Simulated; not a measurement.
## K2TiF6 (P-3m1): H_F, q = 0

One charge state (0) of a hydrogen on a lattice site in K2TiF6 (P-3m1), run in a cell of 54 host atoms with 1 F taken out and 1 H put in.

Main program and level: unnamed code; plane-wave PAW DFT, PBEsol; relaxation and single points of a defect supercell.

## (1) Set-up

The cell holds 54 atoms: 12 K, 6 Ti, 35 F and 1 H. Cell: a = 9.892 Å, b = 9.892 Å, c = 9.271 Å, α = 90.0°, β = 90.0°, γ = 120.0°. It derives from K2TiF6 (space group P-3m1). Nearest the centre at fractional (0.667, 0.490, 0.387): H15 at 0.00 Å, Ti36 at 1.87 Å, F50 at 2.60 Å, F48 at 2.60 Å, F17 at 2.69 Å, F12 at 2.69 Å, K6 at 2.81 Å, K1 at 2.88 Å.

Coordinates:

```xyz
54
Lattice="8.5671 4.9462 0.0000 -8.5671 4.9462 0.0000 0.0000 0.0000 9.2708" Properties=species:S:1:pos:R:3 pbc="T T T"
K    -5.7114    3.2975    3.2439
K     0.0000    3.2975    3.2439
K     5.7114    3.2975    3.2439
K    -2.8557    1.6487    1.3915
K     2.8557    1.6487    1.3915
K     0.0000    6.5950    1.3915
Ti    0.0000    0.0000    0.0000
Ti   -2.8557    4.9462    0.0000
Ti    2.8557    4.9462    0.0000
F     1.3456    0.7769    3.5904
F    -1.5101    5.7231    3.5904
F     4.2013    5.7231    3.5904
F    -1.3456    0.7769    3.5904
F    -4.2013    5.7231    3.5904
H     1.5101    5.7231    3.5904
F    -2.8557    3.3924    3.5904
F     2.8557    3.3924    3.5904
F     0.0000    8.3386    3.5904
F     0.0000    1.5538    1.0450
F    -2.8557    6.5000    1.0450
F     2.8557    6.5000    1.0450
F    -4.2013    4.1693    1.0450
F     1.5101    4.1693    1.0450
F     7.2215    4.1693    1.0450
F    -7.2215    4.1693    1.0450
F    -1.5101    4.1693    1.0450
F     4.2013    4.1693    1.0450
K    -5.7114    3.2975    7.8793
K     0.0000    3.2975    7.8793
K     5.7114    3.2975    7.8793
K    -2.8557    1.6487    6.0269
K     2.8557    1.6487    6.0269
K     0.0000    6.5950    6.0269
Ti    0.0000    0.0000    4.6354
Ti   -2.8557    4.9462    4.6354
Ti    2.8557    4.9462    4.6354
F     1.3456    0.7769    8.2258
F    -1.5101    5.7231    8.2258
F     4.2013    5.7231    8.2258
F    -1.3456    0.7769    8.2258
F    -4.2013    5.7231    8.2258
F     1.5101    5.7231    8.2258
F    -2.8557    3.3924    8.2258
F     2.8557    3.3924    8.2258
F     0.0000    8.3386    8.2258
F     0.0000    1.5538    5.6804
F    -2.8557    6.5000    5.6804
F     2.8557    6.5000    5.6804
F    -4.2013    4.1693    5.6804
F     1.5101    4.1693    5.6804
F     7.2215    4.1693    5.6804
F    -7.2215    4.1693    5.6804
F    -1.5101    4.1693    5.6804
F     4.2013    4.1693    5.6804
```

Screening for the image-charge correction: ε∞ = (2.35, 2.35, 2.30), ε0 = (9.46, 9.46, 10.69), from a response run on this crystal (DFPT, PBEsol) at that run's own cell.

The cell's shortest repeat is 9.3 Å.

## (2) Geometry, PBEsol

Each atom starts 0.05 Å or so off its site in a random direction: a symmetric start keeps its symmetry, and would miss off-centre moves and Jahn–Teller distortions. Forces are taken at one point at (¼, ¼, ¼).

q0.relax/input.yaml

```yaml
crystal:
  lattice:
    - [8.56710139, 4.94621829, 0.0]
    - [-8.56710139, 4.94621829, 0.0]
    - [0.0, 0.0, 4.63539788]
  atoms:
    - { symbol: K, position: [0.0, 0.66666667, 0.69981213] }
    - { symbol: K, position: [0.33333333, 0.33333333, 0.69981213] }
    - { symbol: K, position: [0.66666667, 0.0, 0.69981213] }
    - { symbol: K, position: [0.0, 0.33333333, 0.30018787] }
    - { symbol: K, position: [0.33333333, 0.0, 0.30018787] }
    - { symbol: K, position: [0.66666667, 0.66666667, 0.30018787] }
    - { symbol: Ti, position: [0.0, 0.0, 0.0] }
    - { symbol: Ti, position: [0.33333333, 0.66666667, 0.0] }
    - { symbol: Ti, position: [0.66666667, 0.33333333, 0.0] }
    - { symbol: F, position: [0.15707123, 0.0, 0.77455413] }
    - { symbol: F, position: [0.49040457, 0.66666667, 0.77455413] }
    - { symbol: F, position: [0.8237379, 0.33333333, 0.77455413] }
    - { symbol: F, position: [0.0, 0.15707123, 0.77455413] }
    - { symbol: F, position: [0.33333333, 0.8237379, 0.77455413] }
    - { symbol: F, position: [0.66666667, 0.49040457, 0.77455413] }
    - { symbol: F, position: [0.1762621, 0.50959543, 0.77455413] }
    - { symbol: F, position: [0.50959543, 0.1762621, 0.77455413] }
    - { symbol: F, position: [0.84292877, 0.84292877, 0.77455413] }
    - { symbol: F, position: [0.15707123, 0.15707123, 0.22544587] }
    - { symbol: F, position: [0.49040457, 0.8237379, 0.22544587] }
    - { symbol: F, position: [0.8237379, 0.49040457, 0.22544587] }
    - { symbol: F, position: [0.1762621, 0.66666667, 0.22544587] }
    - { symbol: F, position: [0.50959543, 0.33333333, 0.22544587] }
    - { symbol: F, position: [0.84292877, 0.0, 0.22544587] }
    - { symbol: F, position: [0.0, 0.84292877, 0.22544587] }
    - { symbol: F, position: [0.33333333, 0.50959543, 0.22544587] }
    - { symbol: F, position: [0.66666667, 0.1762621, 0.22544587] }
  supercell: [1, 1, 2]
  defects: [{ substitution: { at: 14, symbol: H } }]
basis:
  ecutwfc: 420
  xc_grid: 2
hamiltonian:
  xc: pbesol
kpoints:
  mp_grid: { grid: [1, 1, 1], shift: [0.25, 0.25, 0.25] }
scf:
  occupations: { method: fixed }
  max_iter: 60
output:
  forces: true
  charged_corrections: { epsilon: [2.35, 2.35, 2.3], static_epsilon: [9.46, 9.46, 10.69] }
relax:
  f_tol: 0.02
  max_steps: 80
  random_displacement: { amplitude: 0.05, seed: 6686 }
checkpoint:
  write: "../q0.relax.run"
  compress: false
  write_wavefunctions: true
  write_every: 100000
```

Run with:

```console
$ dft run input.yaml --threads 4 --pin off --max-ram 7536MiB --backend cpu --events-out ev --progress --plain --runs-dir out
```

Numbers of over 12 decimals in the logs are rounded to 6 here.

Log:

```text
[... repeated set-up lines and file paths are left out, and long positions are rounded to six places ...]
Engine: dft, aarch64-unknown-linux-gnu
Pseudopotentials: kind: paw
Pseudopotential: K, paw, valence charge 9, recommended cutoff 420 eV (normal), K.paw
Pseudopotential: Ti, paw, valence charge 12, recommended cutoff 420 eV (normal), Ti.paw
Pseudopotential: F, paw, valence charge 7, recommended cutoff 420 eV (normal), F.paw
Pseudopotential: H, paw, valence charge 1, recommended cutoff 420 eV (normal), H.paw
Functional definition: PBEsol
  exchange = pbesol_x
  correlation = pbesol_c
Crystal: 54 atoms, lattice volume = 785.695 Å³
Basis set: ecut = 420 eV, 15427 PW (Γ), exchange–correlation on 144×144×128 points (8 copies of the dense FFT grid, shifted against one another)
Bands: 267, of which v1, the nominal top of the filled ones, is band 213 counted from 1 (212 counted from 0)
Symmetry: 1 space group operations
k-points: 1
Non-local potential: K, projectors of the file, l = 0: 3, l = 1: 2, l = 2: 2
Non-local potential: Ti, projectors of the file, l = 0: 3, l = 1: 2, l = 2: 3, l = 3: 1
Non-local potential: F, projectors of the file, l = 0: 2, l = 1: 2, l = 2: 1
Non-local potential: H, projectors of the file, l = 0: 2, l = 1: 1
PAW form: soft (Blöchl's): semilocal exchange-correlation on the pseudo side does not see the compensation charge
PAW frozen core: K, regenerated for the run's functional, and the local potential with it (the file was generated under x = pbe(κ = 0.804, μ = 0.219515), c = pbe(β = 0.066725))
PAW frozen core: Ti, regenerated for the run's functional, and the local potential with it (the file was generated under x = pbe(κ = 0.804, μ = 0.219515), c = pbe(β = 0.066725))
PAW frozen core: F, regenerated for the run's functional, and the local potential with it (the file was generated under x = pbe(κ = 0.804, μ = 0.219515), c = pbe(β = 0.066725))
PAW one-centre angular grid: K, 110 points (default); XC on 64 Gauss nodes
PAW one-centre angular grid: Ti, 590 points (default); XC on 64 Gauss nodes
PAW one-centre angular grid: F, 110 points (default); XC on 64 Gauss nodes
PAW one-centre angular grid: H, 110 points (default); XC on 64 Gauss nodes
Initial density: superposition of atomic densities (neutral atoms: chi_scale 0, normalization atom), corrected by the library's trained network
Initial wavefunctions: pseudopotential atomic-orbital guess
Functional: x = pbesol(κ = 0.804, μ = 0.123457), c = pbesol(β = 0.046)
SCF iter   1: F=—  HF=-61140.553897 eV  |F-HF|=—  |Δ(HF+E_count)|=         —  Δρ=1.36e-2  dr2=1.00e0  ethr=1.77e-3  ⟨swp⟩=4.0  Hψ=868  notcnv=0  defer=41
preconditioner: auto → Resta (q_TF=auto, 2.464 Å⁻¹)  ε∞=3.9  [insulator: Δε(μ)=2.588 eV  Ē_g=14.599 eV  n_scr=198 (ndim 8)  ℏωp=24.9 eV  f_vac=0.078  ε∞_Penn≈3.9]
SCF iter   2: F=—  HF=-61140.341112 eV  |F-HF|=—  |Δ(HF+E_count)|=   2.13e-1  Δρ=5.18e-3  dr2=1.82e-1  ethr=2.35e-4  ⟨swp⟩=2.0  Hψ=464  notcnv=0  defer=46
SCF iter   3: F=—  HF=-61140.304976 eV  |F-HF|=—  |Δ(HF+E_count)|=   3.61e-2  Δρ=1.40e-3  dr2=1.24e-2  ethr=4.27e-5  ⟨swp⟩=3.0  Hψ=443  notcnv=0  defer=52
SCF iter   4: F=—  HF=-61140.303584 eV  |F-HF|=—  |Δ(HF+E_count)|=   1.39e-3  Δρ=5.05e-4  dr2=1.87e-3  ethr=2.90e-6  ⟨swp⟩=2.0  Hψ=388  notcnv=0  defer=52
SCF iter   5: F=—  HF=-61140.303849 eV  |F-HF|=—  |Δ(HF+E_count)|=   2.66e-4  Δρ=3.22e-4  dr2=8.15e-4  ethr=4.38e-7  ⟨swp⟩=2.0  Hψ=438  notcnv=0  defer=51
SCF iter   6: F=—  HF=-61140.303738 eV  |F-HF|=—  |Δ(HF+E_count)|=   1.11e-4  Δρ=7.80e-5  dr2=5.24e-5  ethr=1.91e-7  ⟨swp⟩=2.0  Hψ=438  notcnv=0  defer=44
SCF iter   7: F=—  HF=-61140.303756 eV  |F-HF|=—  |Δ(HF+E_count)|=   1.73e-5  Δρ=4.18e-5  dr2=1.40e-5  ethr=2.35e-9  ⟨swp⟩=4.0  Hψ=783  notcnv=0
SCF iter   8: F=-61140.303753 eV  HF=-61140.303755 eV  |F-HF|=1.73e-6  |Δ(HF+E_count)|=   3.95e-7  Δρ=1.85e-5  dr2=3.06e-6  ethr=2.35e-9  ⟨swp⟩=4.0  Hψ=782  notcnv=0
SCF 1 converged in 8 iterations: F = -61140.303753 eV  dr2 = 3.06e-6
  greatest PAW one-centre occupation: 0.999 electrons in one spin orbital (limit 2), on the Ti atom at site 34 (counted from 0), in its partial waves of l = 0
relax step   1: F+E_penalty+E_count = -61140.30375342 eV  Δ(F+E_penalty+E_count) = +0.000e0 eV  max|allowed force component| = 2.125e0 eV/Å  Δτ_max = 0.0000 Å  (8 SCF iters, dr2 threshold 1.00e-5 eV, accepted)
[... the SCF cycles and remarks between the steps are left out from here to the last step ...]
relax step   2: F+E_penalty+E_count = -61140.73333151 eV  Δ(F+E_penalty+E_count) = -4.296e-1 eV  max|allowed force component| = 7.696e-1 eV/Å  Δτ_max = 0.1926 Å  (8 SCF iters, dr2 threshold 1.00e-4 eV, accepted)
relax step   3: F+E_penalty+E_count = -61140.95487073 eV  Δ(F+E_penalty+E_count) = -2.215e-1 eV  max|allowed force component| = 1.788e-1 eV/Å  Δτ_max = 0.2000 Å  (8 SCF iters, dr2 threshold 3.70e-5 eV, accepted)
relax step   4: F+E_penalty+E_count = -61140.98088732 eV  Δ(F+E_penalty+E_count) = -2.602e-2 eV  max|allowed force component| = 9.094e-2 eV/Å  Δτ_max = 0.1334 Å  (8 SCF iters, dr2 threshold 2.00e-6 eV, accepted)
relax step   5: F+E_penalty+E_count = -61140.98639152 eV  Δ(F+E_penalty+E_count) = -5.504e-3 eV  max|allowed force component| = 1.635e-2 eV/Å  Δτ_max = 0.0586 Å  (8 SCF iters, dr2 threshold 5.17e-7 eV, accepted)
iter 1 solved again at ethr=2.61e-11 eV; its pass at ethr=3.10e-3 eV (dr2=1.11e-7 eV) is discarded
SCF iter   1: F=—  HF=-61140.986584 eV  |F-HF|=—  |Δ(HF+E_count)|=         —  Δρ=3.71e-6  dr2=1.11e-7  ethr=2.61e-11  ⟨swp⟩=1.0  Hψ=645  notcnv=0  defer=36
SCF iter   2: F=—  HF=-61140.986392 eV  |F-HF|=—  |Δ(HF+E_count)|=   1.93e-4  Δρ=1.67e-6  dr2=3.70e-8  ethr=2.35e-11  ⟨swp⟩=2.0  Hψ=923  notcnv=0
SCF iter   3: F=-61140.986392 eV  HF=-61140.986392 eV  |F-HF|=1.73e-9  |Δ(HF+E_count)|=   5.38e-9  Δρ=9.95e-7  dr2=1.78e-8  ethr=8.68e-12  ⟨swp⟩=2.0  Hψ=693  notcnv=0
SCF 6 converged in 3 iterations: F = -61140.986392 eV  dr2 = 1.78e-8
relax step   6: F+E_penalty+E_count = -61140.98639157 eV  Δ(F+E_penalty+E_count) = -4.488e-8 eV  max|allowed force component| = 1.635e-2 eV/Å  Δτ_max = 0.0000 Å  (3 SCF iters, accepted)
NSCF: frozen V_eff on 1 k-points
the band table was solved once a step of the walk had ended and its energy, with any forces and stress, was formed, with the checks that follow a solve (1106 applications of the Hamiltonian). They found nothing against the state; [...]
SCF converged after 3 iterations
Free energy (F): -61140.986392 eV
Harris-Foulkes:  -61140.986392 eV  (|F-HF|=1.73e-9)
Internal energy: -61140.986392 eV  (E = F + TS)
E sigma→0 (E₀):  -61140.986392 eV
Fermi energy:    3.751864 eV
--- Per-component energies (eV) ---
  E_band       = -4016.310562
  E_kinetic    = 11901.523235
  E_local      = -36199.964676  (includes V_loc(G=0)·N_el)
  E_nonlocal   = 2757.944213
  E_hartree    = 13715.506402
  E_xc         = -4952.076070
  E_vxc        = -6265.393923  (∫ρ·V_xc dr)
  E_paw        = -22030.101687  (= ΣΔE_a)
  E_vpaw       = -3641.502695  (= ΣTr[D̂ρ^β])
  E_aug_tail   = 0.069449  (compensation charges beyond the density's cutoff)
  E_ewald      = -26337.503678
  E_core_change = 3.616420  (= ΣΔE_core)
  E_smearing   = -0.000000  (= −TS)
  E_closure    = -0.000000  (closes the sum)
  Σ components = -61140.986392   (vs F -61140.986392, Δ=0.00e0)
--- Forces (eV/Å), atoms counted from 1 ---
  atom   1  K     -0.00126738     0.00175957    -0.00406433
  atom   2  K     -0.00214703    -0.00049922    -0.00101411
  [... 3 atoms left out ...]
  atom   6  K     -0.00151938     0.00238014    -0.00494167
  [... 5 atoms left out ...]
  atom  12  F      0.00040794    -0.00097811     0.00208861
  [... 2 atoms left out ...]
  atom  15  H      0.00175994    -0.00475702     0.01010097
  [... 1 atom left out ...]
  atom  17  F      0.00191824    -0.00081937     0.00197271
  [... 5 atoms left out ...]
  atom  23  F      0.01003026     0.00886277    -0.00204569
  [... 12 atoms left out ...]
  atom  36  Ti    -0.00440252     0.00033751     0.01075360
  [... 11 atoms left out ...]
  atom  48  F     -0.00486101    -0.01146864    -0.00180743
  [... 1 atom left out ...]
  atom  50  F      0.00763566     0.00952029     0.00027777
  [... 4 atoms left out ...]
  max |Σ_I F_I| component: 1.92e-5 eV/Å
--- Band table (eV) ---
  k-point 0: bands = ["-53.3429", "-53.3420", "-53.3408", "-53.3378", [... 259 left out ...] "12.9121", "12.9357", "12.9484", "13.0057"]
--- Relaxed structure (6 steps of the walk, 6 accepted, 0 SCFs on fresh bases) ---
  F+E_penalty+E_count = -61140.98639157 eV   max|allowed force component| = 1.635e-2 eV/Å
  atoms:
    - { symbol: K, position: [-0.000681, 0.664577, 0.350613] }
    - { symbol: K, position: [0.333151, 0.331522, 0.350168] }
    [... 3 atoms left out ...]
    - { symbol: K, position: [0.666225, 0.667240, 0.148253] }
    [... 5 atoms left out ...]
    - { symbol: F, position: [0.823211, 0.335674, 0.385854] }
    [... 2 atoms left out ...]
    - { symbol: H, position: [0.667900, 0.479495, 0.387513] }
    [... 1 atom left out ...]
    - { symbol: F, position: [0.508648, 0.180229, 0.385469] }
    [... 5 atoms left out ...]
    - { symbol: F, position: [0.509974, 0.335877, 0.112471] }
    [... 12 atoms left out ...]
    - { symbol: Ti, position: [0.666291, 0.331768, 0.501011] }
    [... 11 atoms left out ...]
    - { symbol: F, position: [0.822057, 0.494703, 0.607743] }
    [... 1 atom left out ...]
    - { symbol: F, position: [0.511530, 0.341377, 0.607170] }
    [... 4 atoms left out ...]
```

Elapsed: 58 s, on 4 threads of Arm Neoverse V2, shared host; peak memory 1.4 GiB.

Step by step:

```
step  energy less that of the first step (eV)  largest force component (eV/Å)
   1                                   0.0000                          2.1246
   2                                  -0.4296                          0.7696
   3                                  -0.6511                          0.1788
   4                                  -0.6771                          0.0909
   5                                  -0.6826                          0.0163
   6                                  -0.6826                          0.0163
```

The atoms that moved most (Å, from the sites as typed, ahead of the random displacement, the mean shift of all atoms taken out):

```
atom      dx      dy      dz  length
 H15   0.102  -0.043   0.004   0.111
 F50  -0.055   0.054  -0.050   0.092
 F48  -0.053   0.018  -0.044   0.072
 F54   0.052  -0.044   0.002   0.068
 F17  -0.044   0.020  -0.015   0.051
 F11   0.035  -0.024   0.012   0.044
 F44  -0.039   0.013  -0.011   0.042
 F47   0.031  -0.017   0.006   0.036
```

The largest force component ends at 0.0163 eV/Å, within the tolerance of 0.02 eV/Å. The energy fell by 0.68 eV, counted from the randomly displaced start.

Neighbours of H15 at the end:

```
atom  distance (Å)
Ti36         1.794
 F48         2.507
 F50         2.509
 F12         2.563
 F17         2.566
  K1         2.866
  K2         2.895
  K6         2.898
 F21         2.955
 F23         2.957
```

[end of part 1 of 2]

[Logs are printed without paths, hosts, clocks, repeated set-up lines and the standing remarks that a program may print on its own settings, such as how far it seeks lower states.]

[Hosts, paths, dates, database ids (printed as entryN), source tags and the programs' standing remarks are cut or masked in the printed files.]

[A defect's name tells the site on which it was built; relaxed atoms can leave that site.]

[For some hosts the program warned that the k-mesh of the response run may be too coarse for force constants and the static dielectric constant; such warnings are not shown here.]
